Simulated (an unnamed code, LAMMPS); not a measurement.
# Settings and their price: glassy 88SiO2-4K2O-4Li2O-4MgO (mol %) (71 atoms)

Density of this cell: 2.32 g/cm³. The cell holds 71 atoms: 21 Si, 2 K, 2 Li, 1 Mg and 45 O. Its edges and angles: a = 10.075 Å, b = 10.075 Å, c = 10.075 Å, α = 90.0°, β = 90.0°, γ = 90.0°. 71 atoms (21 Si, 2 K, 2 Li, 1 Mg, 45 O) placed at random at 2.28 g/cm³, melted at 4000 K for 10 ps at fixed volume with the Morse and Coulomb pair potential with partial charges (Pedone, Malavasi, Menziani, Cormack and Segre, J. Phys. Chem. B 110, 11780 (2006)). Quenched from 4000 K to 300 K at 10 K/ps and fixed volume, held 10 ps at zero pressure.

Geometry: as in the input.

Reference run: Kohn-Sham DFT, PBE, PAW (set soft_2), plane waves (unnamed code), cutoff 420 eV, Γ point, fermi-dirac smearing of 0.05 eV.

| Item | Value |
| --- | --- |
| r.m.s. force component | 1.167 eV/Å |
| pressure | 3.365 GPa |
| gap (highest filled to lowest empty level) | 3.01 eV |
| SCF cycles | 9 |
| time | 23 s on 4 threads of Arm Neoverse N1, shared host |

**Question.** The same geometry is run again with each of these changes. How far do the results move, and how long does each run take?
- accuracy high
- cutoff 500 eV
- cutoff 350 eV
- support functions medium
- k-mesh 2×2×2
- functional r2SCAN (500 eV)
- functional RPBE
- support functions low

Differences are against the plane-wave reference (Kohn-Sham DFT, PBE, PAW (set soft_2), plane waves), whose r.m.s. force component is 1.17 eV/Å. Energies are set beside the reference only for runs with its functional, potentials and electron count. The program adds a Pulay correction for the finite basis to its stress, so pressure follows the cutoff otherwise than in a code without one. Times are for 4 threads of Arm Neoverse N1, shared host. The reference's time includes ELF and grids, which some other runs skip.

```csv
run,"Δ force, r.m.s. (meV/Å)",share of r.m.s. force (%),Δ energy (meV/atom),Δ pressure (GPa),Δ gap (eV),cycles,time,host memory (GiB)
reference,-,-,-,-,-,9,23 s,1.2
accuracy high,0.011,0.001,0,0,0,12,27 s,1.2
cutoff 500 eV,0.478,0.0409,-3.09,0.0092,9.0e-4,9,29 s,1.4
cutoff 350 eV,7.20,0.616,53.7,-0.0683,-0.0083,9,19 s,0.94
support functions medium,0.547,0.0469,-4.70,-0.0036,3.0e-4,14,4.6 min,2.7
k-mesh 2×2×2,5.61,0.480,-1.14,0.0071,-0.0064,9,2.7 min,5.5
functional r2SCAN (500 eV),123,10.5,-,-4.36,0.552,9,66 s,2.5
functional RPBE,62.9,5.38,-,2.84,0.116,9,25 s,1.2
support functions low,0.68,0.0583,-4.77,0.0055,1.0e-4,12,3.2 min,2.2
```

Among the changes of functional, dispersion, potentials or spin set against this reference, functional r2SCAN (500 eV) moves the forces most, by 123 meV/Å r.m.s. (11 %). Among numerical settings the force difference runs from 0.011 meV/Å (accuracy high) to 7.2 meV/Å (cutoff 350 eV). At 71 atoms the fastest of the runs at a preset level, support functions low, takes roughly 8.3 times the time of plane waves (whose run also made extra analyses, so the like-for-like ratio is larger), in 12 SCF cycles against 9. Differences between support functions and plane waves include what basis error the plane-wave run still has. 

[Logs are printed without paths, hosts, clocks, repeated set-up lines and the standing remarks that a program may print on its own settings, such as how far it seeks lower states.]

[Hosts, paths, dates, database ids (printed as entryN), source tags and the programs' standing remarks are cut or masked in the printed files.]
